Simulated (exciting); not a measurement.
Two BSE runs for the F K edge of BeF2, space group P6_222. Run A: exciting, all-electron LAPW+lo, LDA, exchange and screened direct term (singlet BSE), 3×3×3 shifted k points, 38 conduction bands, |G+q| up to 3 bohr⁻¹, full RPA screening with nempty = 70, Lorentzian half width 0.45 eV. Run B differs in one setting: k mesh, kernel cutoff, basis, band set, screening or width.

Energy from the Kohn–Sham onset, core level to the lowest empty state found on the meshes used; one zero for both, scaled to A's maximum:

```
E (eV)     A     B
  -7.0  0.01  0.04
  -6.5  0.02  0.05
  -6.0  0.02  0.06
  -5.5  0.02  0.06
  -5.0  0.03  0.08
  -4.5  0.03  0.09
  -4.0  0.04  0.12
  -3.5  0.06  0.15
  -3.0  0.09  0.19
  -2.5  0.14  0.26
  -2.0  0.24  0.35
  -1.5  0.58  0.47
  -1.0  1.00  0.56
  -0.5  0.80  0.60
   0.0  0.71  0.61
   0.5  0.63  0.61
   1.0  0.67  0.63
   1.5  0.79  0.66
   2.0  0.92  0.68
   2.5  0.88  0.67
   3.0  0.80  0.64
   3.5  0.71  0.58
   4.0  0.57  0.52
   4.5  0.45  0.46
   5.0  0.39  0.40
   5.5  0.34  0.35
   6.0  0.28  0.31
   6.5  0.24  0.28
   7.0  0.21  0.25
   7.5  0.20  0.24
   8.0  0.21  0.22
   8.5  0.21  0.21
   9.0  0.20  0.20
   9.5  0.19  0.19
  10.0  0.16  0.18
  10.5  0.13  0.17
  11.0  0.15  0.17
  11.5  0.17  0.17
  12.0  0.17  0.16
  12.5  0.17  0.16
  13.0  0.15  0.15
  13.5  0.14  0.15
  14.0  0.14  0.15
  14.5  0.15  0.14
  15.0  0.15  0.14
  15.5  0.16  0.13
  16.0  0.13  0.13
  16.5  0.10  0.12
  17.0  0.10  0.11
  17.5  0.11  0.10
  18.0  0.11  0.10
  18.5  0.09  0.09
```

**Question.** Which is the likeliest?

The half width (eV) from 0.45 to 1.35. The spectrum differs from run A by 24 % r.m.s. The highest maximum lies at 2.1 eV (0.68), against -1.1 eV (1.00). Only the width of each line changes; the area stays. A table step wider than the lines misses their tops. Other settings could leave a like mark; this is the change that was made.

Run times and hardware (exciting, LDA, LAPW, BeF2, 9 atoms, k-mesh 3×3×3), on shared hosts:

| run | empty bands | hardware | wall time |
| --- | --- | --- | --- |
| SCF | – | 2 MPI ranks of Arm Neoverse V2 | 2.2 min |
| core-level BSE | 38 | 2 MPI ranks of Arm Neoverse V2 | 22 min |
| core-level BSE, from stored matrix elements | 38 | 2 threads of Arm Neoverse V2 | 9 s |

Each time is that of one step. Some steps read the files of earlier runs, which need not all be listed here.

[Banner, clock and machine lines of the logs are left out without a mark of their own.]

[Logs are printed without paths, hosts, clocks, repeated set-up lines and the standing remarks that a program may print on its own settings, such as how far it seeks lower states.]

[Hosts, paths, dates, database ids (printed as entryN), source tags and the programs' standing remarks are cut or masked in the printed files.]
